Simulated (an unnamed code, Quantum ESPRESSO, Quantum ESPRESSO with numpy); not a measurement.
# Quantum ESPRESSO and the unnamed code on the carriers of BAs, part 2 of 4

Wanted: the same band-edge quantities of BAs from two programs at one cell.

Quantum ESPRESSO 7.5 and the unnamed code; DFT LDA, scalar-relativistic, plane waves, GBRV ultrasoft pseudopotentials (the session's first sound run).

So far. Step 2 (Ground state, Quantum ESPRESSO): At this level the gap is 1.08 eV on the k-mesh of the self-consistent run, which can miss the band edges.

## 3. Bands over the whole zone, Quantum ESPRESSO

Transport needs the bands over the whole zone. They are solved at fixed density on 24×24×10 points, with empty bands.

File nscf.in:

```
&CONTROL
  verbosity = 'high'
  calculation = 'nscf'
  prefix      = 'x'
  outdir      = './tmp'
  pseudo_dir  = './pseudo'
/
&SYSTEM
  nbnd = 18
  ibrav       = 0
  nat         = 4
  ntyp        = 2
  ecutwfc     = 40.0
  ecutrho     = 240.0
  occupations = 'fixed'
/
&ELECTRONS
  diago_full_acc = .true.
  diago_thr_init = 1.0d-9
  conv_thr         = 1.0d-12
  mixing_beta      = 0.7
  electron_maxstep = 100
/
ATOMIC_SPECIES
 B      10.8100  B.upf
 As     74.9216  As.upf
CELL_PARAMETERS angstrom
     3.340624237    0.000000000    0.000000000
    -1.670312119    2.893065454    0.000000000
     0.000000000    0.000000000    5.531452356
ATOMIC_POSITIONS crystal
 B      0.333333333   0.666666667   0.374548371
 B      0.666666667   0.333333333   0.874548371
 As     0.333333333   0.666666667   0.000450629
 As     0.666666667   0.333333333   0.500450629
K_POINTS automatic
 24 24 10 0 0 0
```

Launch:

```sh
> OMP_NUM_THREADS=1 mpirun -n 4 pw.x -nk 4 -in nscf.in > nscf.out
```

Output:

```text
[banner, memory and clock lines left out]
Program PWSCF v.7.5

     Atomic positions and unit cell read from directory:
     ./tmp/x.save/

     Message from routine setup:
     using ibrav=0 with symmetry is DISCOURAGED, use correct ibrav instead

     G-vector sticks info

     bravais-lattice index     =            0
     lattice parameter (alat)  =       6.3129  a.u.
     unit-cell volume          =     360.7627 (a.u.)^3
     number of atoms/cell      =            4
     number of atomic types    =            2
     number of electrons       =        16.00
     number of Kohn-Sham states=           18
     kinetic-energy cutoff     =      40.0000  Ry
     charge density cutoff     =     240.0000  Ry
     Exchange-correlation= SLA  PZ   NOGX NOGC
                           (   1   1   0   0   0   0   0)

     celldm(1)=   6.312865  celldm(2)=   0.000000  celldm(3)=   0.000000
     celldm(4)=   0.000000  celldm(5)=   0.000000  celldm(6)=   0.000000

     crystal axes: (cart. coord. in units of alat)
               a(1) = (   1.000000   0.000000   0.000000 )
               a(2) = (  -0.500000   0.866025   0.000000 )
               a(3) = (   0.000000   0.000000   1.655814 )

     reciprocal axes: (cart. coord. in units 2 pi/alat)
               b(1) = (  1.000000  0.577350 -0.000000 )
               b(2) = (  0.000000  1.154701  0.000000 )
               b(3) = (  0.000000 -0.000000  0.603933 )

     PseudoPot. # 1 for B  read from file:
     ./pseudo/B.upf
     Pseudo is Ultrasoft + core correction, Zval =  3.0
     Using radial grid of  781 points,  4 beta functions with:
                l(1) =   0
                l(2) =   0
                l(3) =   1
                l(4) =   1
     Q(r) pseudized with  8 coefficients,  rinner =    1.100   1.100   1.100

     PseudoPot. # 2 for As read from file:
     ./pseudo/As.upf
     Pseudo is Ultrasoft + core correction, Zval =  5.0
     Using radial grid of  875 points,  6 beta functions with:
                l(1) =   0
                l(2) =   0
                l(3) =   1
                l(4) =   1
                l(5) =   2
                l(6) =   2
     Q(r) pseudized with  8 coefficients,  rinner =    1.300   1.300   1.300
                                                       1.300   1.300

     atomic species   valence    mass     pseudopotential
     B                 3.00    10.81000     B ( 1.00)
     As                5.00    74.92160     As( 1.00)

     12 Sym. Ops. (no inversion) found ( 6 have fractional translation)

   Cartesian axes

     site n.     atom                  positions (alat units)
         1        B      tau(   1) = (  -0.0000000   0.5773503   0.6201824  )
         2        B      tau(   2) = (   0.5000000   0.2886751   1.4480894  )
         3        As     tau(   3) = (  -0.0000000   0.5773503   0.0007462  )
         4        As     tau(   4) = (   0.5000000   0.2886751   0.8286532  )

   Crystallographic axes

     site n.     atom                  positions (cryst. coord.)
         1        B      tau(   1) = (  0.3333333  0.6666667  0.3745484  )
         2        B      tau(   2) = (  0.6666667  0.3333333  0.8745484  )
         3        As     tau(   3) = (  0.3333333  0.6666667  0.0004506  )
         4        As     tau(   4) = (  0.6666667  0.3333333  0.5004506  )

     number of k points=   366
                       cart. coord. in units 2pi/alat
        k(    1) = (   0.0000000   0.0000000   0.0000000), wk =   0.0003472
        k(    2) = (   0.0000000   0.0000000   0.0603933), wk =   0.0006944
        k(    3) = (   0.0000000   0.0000000   0.1207865), wk =   0.0006944
        k(    4) = (   0.0000000   0.0000000   0.1811798), wk =   0.0006944
        k(    5) = (   0.0000000   0.0000000   0.2415730), wk =   0.0006944
        k(    6) = (   0.0000000   0.0000000  -0.3019663), wk =   0.0003472
        [...]

                       cryst. coord.
        k(    1) = (   0.0000000   0.0000000   0.0000000), wk =   0.0003472
        k(    2) = (   0.0000000   0.0000000   0.1000000), wk =   0.0006944
        k(    3) = (   0.0000000   0.0000000   0.2000000), wk =   0.0006944
        k(    4) = (   0.0000000   0.0000000   0.3000000), wk =   0.0006944
        k(    5) = (   0.0000000   0.0000000   0.4000000), wk =   0.0006944
        k(    6) = (   0.0000000   0.0000000  -0.5000000), wk =   0.0003472
        [...]

     Dense  grid:    22647 G-vectors     FFT dimensions: (  32,  32,  54)

     Smooth grid:    12325 G-vectors     FFT dimensions: (  25,  25,  48)

     The potential is recalculated from file :
     ./tmp/x.save/charge-density

     Starting wfcs are   16 randomized atomic wfcs +    2 random wfcs

     Band Structure Calculation
     Davidson diagonalization with overlap

     Computing kpt #:     1  of    92 on this pool

     Computing kpt #:     2  of    92 on this pool

     Computing kpt #:     3  of    92 on this pool

     Computing kpt #:     4  of    92 on this pool

     Computing kpt #:     5  of    92 on this pool

     Computing kpt #:     6  of    92 on this pool

     Computing kpt #:     7  of    92 on this pool

     Computing kpt #:     8  of    92 on this pool

     Computing kpt #:     9  of    92 on this pool

     Computing kpt #:    10  of    92 on this pool

     Computing kpt #:    11  of    92 on this pool

     Computing kpt #:    12  of    92 on this pool

     Computing kpt #:    13  of    92 on this pool

     Computing kpt #:    14  of    92 on this pool

     Computing kpt #:    15  of    92 on this pool

     Computing kpt #:    16  of    92 on this pool

[...]
Computing kpt #:    85  of    92 on this pool

     Computing kpt #:    86  of    92 on this pool

     Computing kpt #:    87  of    92 on this pool

     Computing kpt #:    88  of    92 on this pool

     Computing kpt #:    89  of    92 on this pool

     Computing kpt #:    90  of    92 on this pool

     Computing kpt #:    91  of    92 on this pool

     Computing kpt #:    92  of    92 on this pool

     ethr =  1.00E-09,  avg # of iterations = 50.1

     End of band structure calculation

          k = 0.0000 0.0000 0.0000 (  1521 PWs)   bands (ev):

    -6.9553  -4.1094  -0.2811   6.7501   6.7501   8.4792   8.8747   8.8747
    11.1497  11.5978  11.5978  11.9757  14.1845  14.6425  14.6425  17.6073
    18.8184  18.8184

          k = 0.0000 0.0000 0.0604 (  1539 PWs)   bands (ev):

    -6.9143  -4.2629  -0.0456   6.7855   6.7855   8.0602   8.7845   8.7845
    11.1784  11.6861  11.6861  12.1569  14.2962  14.5448  14.5448  17.6720
    18.9481  18.9481

          k = 0.0000 0.0000 0.1208 (  1569 PWs)   bands (ev):

    -6.7918  -4.6364   0.5729   6.8909   6.8909   7.0997   8.5493   8.5493
    11.2637  11.9213  11.9213  12.3402  14.2796  14.2796  14.7319  17.8495
    18.8400  19.3303

          k = 0.0000 0.0000 0.1812 (  1551 PWs)   bands (ev):

    -6.5893  -5.0921   1.4336   5.9426   7.0630   7.0630   8.2365   8.2365
    11.4033  12.2500  12.2500  12.2704  13.9071  13.9071  15.4773  18.1207
    18.4119  19.9459

     [... levels at further points cut ...]
          k = 0.3333 0.5774-0.3020 (  1524 PWs)   bands (ev):

    -2.9474  -2.9474   0.2836   0.2836   2.5994   2.5994   5.9977   5.9977
    11.6369  11.6369  13.6951  13.6951  16.2584  16.2584  18.2247  18.2247
    18.5828  18.5828

     highest occupied, lowest unoccupied level (ev):     8.8747    9.9178

     XML data file, pseudopotentials, collected wavefunctions
```

This step gave:

- gap on the band mesh: 1.043 eV

## 4. Effective masses, Quantum ESPRESSO

The curvature is taken from levels at small steps around each extremum, in 13 directions and at two step lengths.

bands.in, as its differences from nscf.in of step 3:

```diff
@@ -2,3 +2,3 @@
   verbosity = 'high'
-  calculation = 'nscf'
+  calculation = 'bands'
   prefix      = 'x'
@@ -35,3 +35,12 @@
  As     0.666666667   0.333333333   0.500450629
-K_POINTS automatic
- 24 24 10 0 0 0
+K_POINTS crystal
+ 159
+   0.000000000 -0.500000000  0.000000000 1
+   0.021267074 -0.510633537  0.000000000 1
+   0.000000000 -0.481582173  0.000000000 1
+   0.000000000 -0.500000000  0.035214319 1
+   0.015038093 -0.494495676  0.000000000 1
+   0.015038093 -0.520542416  0.000000000 1
+   0.015038093 -0.507519046  0.024900284 1
+   0.015038093 -0.507519046 -0.024900284 1
+      [... 151 more points cut here ...]
```

Launch:

```sh
> OMP_NUM_THREADS=1 mpirun -n 4 pw.x -nk 4 -in bands.in > bands.out
```

Output:

```text
[banner, memory and clock lines left out]
Program PWSCF v.7.5

     Atomic positions and unit cell read from directory:
     ./tmp/x.save/

     Message from routine setup:
     using ibrav=0 with symmetry is DISCOURAGED, use correct ibrav instead

     G-vector sticks info

     bravais-lattice index     =            0
     lattice parameter (alat)  =       6.3129  a.u.
     unit-cell volume          =     360.7627 (a.u.)^3
     number of atoms/cell      =            4
     number of atomic types    =            2
     number of electrons       =        16.00
     number of Kohn-Sham states=           18
     kinetic-energy cutoff     =      40.0000  Ry
     charge density cutoff     =     240.0000  Ry
     Exchange-correlation= SLA  PZ   NOGX NOGC
                           (   1   1   0   0   0   0   0)

     celldm(1)=   6.312865  celldm(2)=   0.000000  celldm(3)=   0.000000
     celldm(4)=   0.000000  celldm(5)=   0.000000  celldm(6)=   0.000000

     crystal axes: (cart. coord. in units of alat)
               a(1) = (   1.000000   0.000000   0.000000 )
               a(2) = (  -0.500000   0.866025   0.000000 )
               a(3) = (   0.000000   0.000000   1.655814 )

     reciprocal axes: (cart. coord. in units 2 pi/alat)
               b(1) = (  1.000000  0.577350 -0.000000 )
               b(2) = (  0.000000  1.154701  0.000000 )
               b(3) = (  0.000000 -0.000000  0.603933 )

     PseudoPot. # 1 for B  read from file:
     ./pseudo/B.upf
     Pseudo is Ultrasoft + core correction, Zval =  3.0
     Using radial grid of  781 points,  4 beta functions with:
                l(1) =   0
                l(2) =   0
                l(3) =   1
                l(4) =   1
     Q(r) pseudized with  8 coefficients,  rinner =    1.100   1.100   1.100

     PseudoPot. # 2 for As read from file:
     ./pseudo/As.upf
     Pseudo is Ultrasoft + core correction, Zval =  5.0
     Using radial grid of  875 points,  6 beta functions with:
                l(1) =   0
                l(2) =   0
                l(3) =   1
                l(4) =   1
                l(5) =   2
                l(6) =   2
     Q(r) pseudized with  8 coefficients,  rinner =    1.300   1.300   1.300
                                                       1.300   1.300

     atomic species   valence    mass     pseudopotential
     B                 3.00    10.81000     B ( 1.00)
     As                5.00    74.92160     As( 1.00)

     12 Sym. Ops. (no inversion) found ( 6 have fractional translation)

   Cartesian axes

     site n.     atom                  positions (alat units)
         1        B      tau(   1) = (  -0.0000000   0.5773503   0.6201824  )
         2        B      tau(   2) = (   0.5000000   0.2886751   1.4480894  )
         3        As     tau(   3) = (  -0.0000000   0.5773503   0.0007462  )
         4        As     tau(   4) = (   0.5000000   0.2886751   0.8286532  )

   Crystallographic axes

     site n.     atom                  positions (cryst. coord.)
         1        B      tau(   1) = (  0.3333333  0.6666667  0.3745484  )
         2        B      tau(   2) = (  0.6666667  0.3333333  0.8745484  )
         3        As     tau(   3) = (  0.3333333  0.6666667  0.0004506  )
         4        As     tau(   4) = (  0.6666667  0.3333333  0.5004506  )

     number of k points=   159
                       cart. coord. in units 2pi/alat
        k(    1) = (   0.0000000  -0.5773503   0.0000000), wk =   0.0125786
        k(    2) = (   0.0212671  -0.5773503   0.0000000), wk =   0.0125786
        k(    3) = (   0.0000000  -0.5560832   0.0000000), wk =   0.0125786
        k(    4) = (   0.0000000  -0.5773503   0.0212671), wk =   0.0125786
        k(    5) = (   0.0150381  -0.5623122   0.0000000), wk =   0.0125786
        k(    6) = (   0.0150381  -0.5923884   0.0000000), wk =   0.0125786
        [...]

                       cryst. coord.
        k(    1) = (   0.0000000  -0.5000000   0.0000000), wk =   0.0125786
        k(    2) = (   0.0212671  -0.5106335   0.0000000), wk =   0.0125786
        k(    3) = (   0.0000000  -0.4815822   0.0000000), wk =   0.0125786
        k(    4) = (   0.0000000  -0.5000000   0.0352143), wk =   0.0125786
        k(    5) = (   0.0150381  -0.4944957   0.0000000), wk =   0.0125786
        k(    6) = (   0.0150381  -0.5205424   0.0000000), wk =   0.0125786
        [...]

     Dense  grid:    22647 G-vectors     FFT dimensions: (  32,  32,  54)

     Smooth grid:    12325 G-vectors     FFT dimensions: (  25,  25,  48)

     The potential is recalculated from file :
     ./tmp/x.save/charge-density

     Starting wfcs are   16 randomized atomic wfcs +    2 random wfcs

     Band Structure Calculation
     Davidson diagonalization with overlap

     Computing kpt #:     1  of    40 on this pool

     Computing kpt #:     2  of    40 on this pool

     Computing kpt #:     3  of    40 on this pool

     Computing kpt #:     4  of    40 on this pool

     Computing kpt #:     5  of    40 on this pool

     Computing kpt #:     6  of    40 on this pool

     Computing kpt #:     7  of    40 on this pool

     Computing kpt #:     8  of    40 on this pool

     Computing kpt #:     9  of    40 on this pool

     Computing kpt #:    10  of    40 on this pool

     Computing kpt #:    11  of    40 on this pool

     Computing kpt #:    12  of    40 on this pool

     Computing kpt #:    13  of    40 on this pool

     Computing kpt #:    14  of    40 on this pool

     Computing kpt #:    15  of    40 on this pool

     Computing kpt #:    16  of    40 on this pool

[...]
Computing kpt #:    33  of    40 on this pool

     Computing kpt #:    34  of    40 on this pool

     Computing kpt #:    35  of    40 on this pool

     Computing kpt #:    36  of    40 on this pool

     Computing kpt #:    37  of    40 on this pool

     Computing kpt #:    38  of    40 on this pool

     Computing kpt #:    39  of    40 on this pool

     Computing kpt #:    40  of    40 on this pool

     ethr =  1.00E-09,  avg # of iterations = 54.7

     End of band structure calculation

          k = 0.0000-0.5774 0.0000 (  1566 PWs)   bands (ev):

    -4.1555  -2.8484   0.2240   1.5532   2.5718   4.5430   4.7604   6.7804
     9.9178  12.5794  13.0405  13.4596  14.7849  16.2897  18.4309  19.7148
    20.1390  21.3781

          k = 0.0213-0.5774 0.0000 (  1566 PWs)   bands (ev):

    -4.1509  -2.8469   0.2289   1.5557   2.5747   4.5088   4.7591   6.7471
     9.9673  12.5723  12.9570  13.5777  14.8063  16.2880  18.4283  19.7082
    20.1278  21.3457

          k = 0.0000-0.5561 0.0000 (  1553 PWs)   bands (ev):

    -4.1850  -2.8327   0.2151   1.5914   2.5546   4.5480   4.7854   6.7852
     9.9222  12.5838  13.0440  13.4603  14.7574  16.3221  18.4184  19.7074
    20.1193  21.3699

          k = 0.0000-0.5774 0.0213 (  1562 PWs)   bands (ev):

    -4.1516  -2.8506   0.2090   1.5341   2.6018   4.5478   4.7835   6.7694
     9.9228  12.4932  13.0716  13.4800  14.8142  16.1830  18.5222  19.7602
    20.1131  21.3891

     [... levels at further points cut ...]
          k = 0.0092-0.0092-0.0092 (  1525 PWs)   bands (ev):

    -6.9524  -4.1115  -0.2738   6.7342   6.7461   8.4651   8.8585   8.8682
    11.1631  11.5978  11.6064  11.9840  14.1978  14.6404  14.6479  17.6163
    18.7904  18.8157

     XML data file, pseudopotentials, collected wavefunctions
```

This step gave:

```yaml
gap: 1.043 eV
least_direct_gap_at_the_extrema: 2.275 eV
```

Principal masses from central differences at 0.008 and 0.03 1/Å; none where several bands meet, where no mass tensor could be fitted or where the gap at the point is too small for a parabola; 0.04 and 0.08 1/Å away from Γ, extrapolated to zero step, since the plane-wave count jumps with k. Band extrema:

| band | point | k1 | k2 | k3 | valleys in the zone | degeneracy | E - E_VBM (eV) | direct gap there (eV) | m1 (m_e) | m2 (m_e) | m3 (m_e) | DOS mass of one valley (m_e) | conductivity mass (m_e) | non-parabolicity (1/eV) |
| --- | --- | --- | --- | --- | --- | --- | --- | --- | --- | --- | --- | --- | --- | --- |
| conduction | M | 0 | -0.5 | 0 | 3 | 1 | 1.043 | 3.137 | 0.122 | 1.21 | 1.38 | 0.589 | 0.309 | - |
| conduction | K | 0.3333 | 0.3333 | 0 | 2 | 1 | 1.173 | 5.855 | 0.243 | 0.419 | 0.419 | 0.35 | 0.338 | - |
| valence | Γ | 0 | 0 | 0 | 1 | 2 | 0 | 2.275 | - | - | - | - | - | - |

Cartesian directions of the cell. Directional masses, by row:

| band | point | branch from the edge | offset from the edge (eV) | m along 100 (m_e) | m along 010 (m_e) | m along 001 (m_e) | m along 110 (m_e) | m along 101 (m_e) | m along 011 (m_e) | m along 111 (m_e) |
| --- | --- | --- | --- | --- | --- | --- | --- | --- | --- | --- |
| conduction | M | 1 | 0 | 0.122 | 1.38 | 1.21 | 0.225 | 0.222 | 1.29 | 0.309 |
| conduction | K | 1 | 0 | 0.419 | 0.419 | 0.243 | 0.419 | 0.308 | 0.308 | 0.338 |
| valence | Γ | 1 | 0 | 0.53 | 0.53 | 0.524 | 0.53 | 0.527 | 0.527 | 0.528 |
| valence | Γ | 2 | 0 | 0.162 | 0.162 | 0.524 | 0.162 | 0.248 | 0.248 | 0.211 |

The refined gap is 1.043 eV, 39 meV under the value on the ground-state mesh, which misses an extremum.

## 5. Transport from the interpolated bands, Quantum ESPRESSO

The bands are interpolated by star functions and summed on a fine mesh. With rigid bands and one relaxation time τ, the Seebeck coefficient is free of τ and the conductivities scale with it.

This step: DFT LDA, scalar-relativistic, plane waves, GBRV ultrasoft pseudopotentials (Quantum ESPRESSO with numpy post-processing).

This step gave:

```
hole density-of-states mass at 300 K     : 0.66 m_e, all valleys
electron density-of-states mass at 300 K : 1.13 m_e, all valleys; rough where light
gap used                                 : 1.043 eV
```

Mean of the diagonal. The Seebeck coefficient by n-type doping:

| n-type doping (cm^-3) | 300 K (μV/K) | 600 K (μV/K) | 900 K (μV/K) |
| --- | --- | --- | --- |
| 1.0e17 | -716 | -830 | -284 |
| 1.0e18 | -518 | -633 | -670 |
| 3.0e18 | -424 | -539 | -610 |
| 1.0e19 | -322 | -436 | -512 |
| 3.0e19 | -234 | -344 | -418 |
| 1.0e20 | -149 | -249 | -319 |
| 3.0e20 | -92.9 | -174 | -236 |
| 1.0e21 | -60.5 | -116 | -158 |

Mean of the diagonal. Seebeck coefficient against p-type doping:

| p-type doping (cm^-3) | 300 K (μV/K) | 600 K (μV/K) | 900 K (μV/K) |
| --- | --- | --- | --- |
| 1.0e17 | 633 | 721 | 149 |
| 1.0e18 | 435 | 524 | 542 |
| 3.0e18 | 341 | 430 | 481 |
| 1.0e19 | 241 | 328 | 383 |
| 3.0e19 | 156 | 238 | 291 |
| 1.0e20 | 84.2 | 148 | 196 |
| 3.0e20 | 43.6 | 85.2 | 124 |
| 1.0e21 | 26.5 | 50.5 | 73.8 |

The hot, lightly doped rows show conduction by both carriers. Its onset is set by the gap, which a semilocal level does not get right.

Settings: bands on 24×24×10 points, 2291 star functions (5 a point), sums on 132×132×70; no shift of the gap.

(Continued in part 3 of 4.)

[Launcher and loader lines and one remark on files are left out of these logs.]

[Logs are printed without paths, hosts, clocks, repeated set-up lines and the standing remarks that a program may print on its own settings, such as how far it seeks lower states.]

[Hosts, paths, dates, database ids (printed as entryN), source tags and the programs' standing remarks are cut or masked in the printed files.]
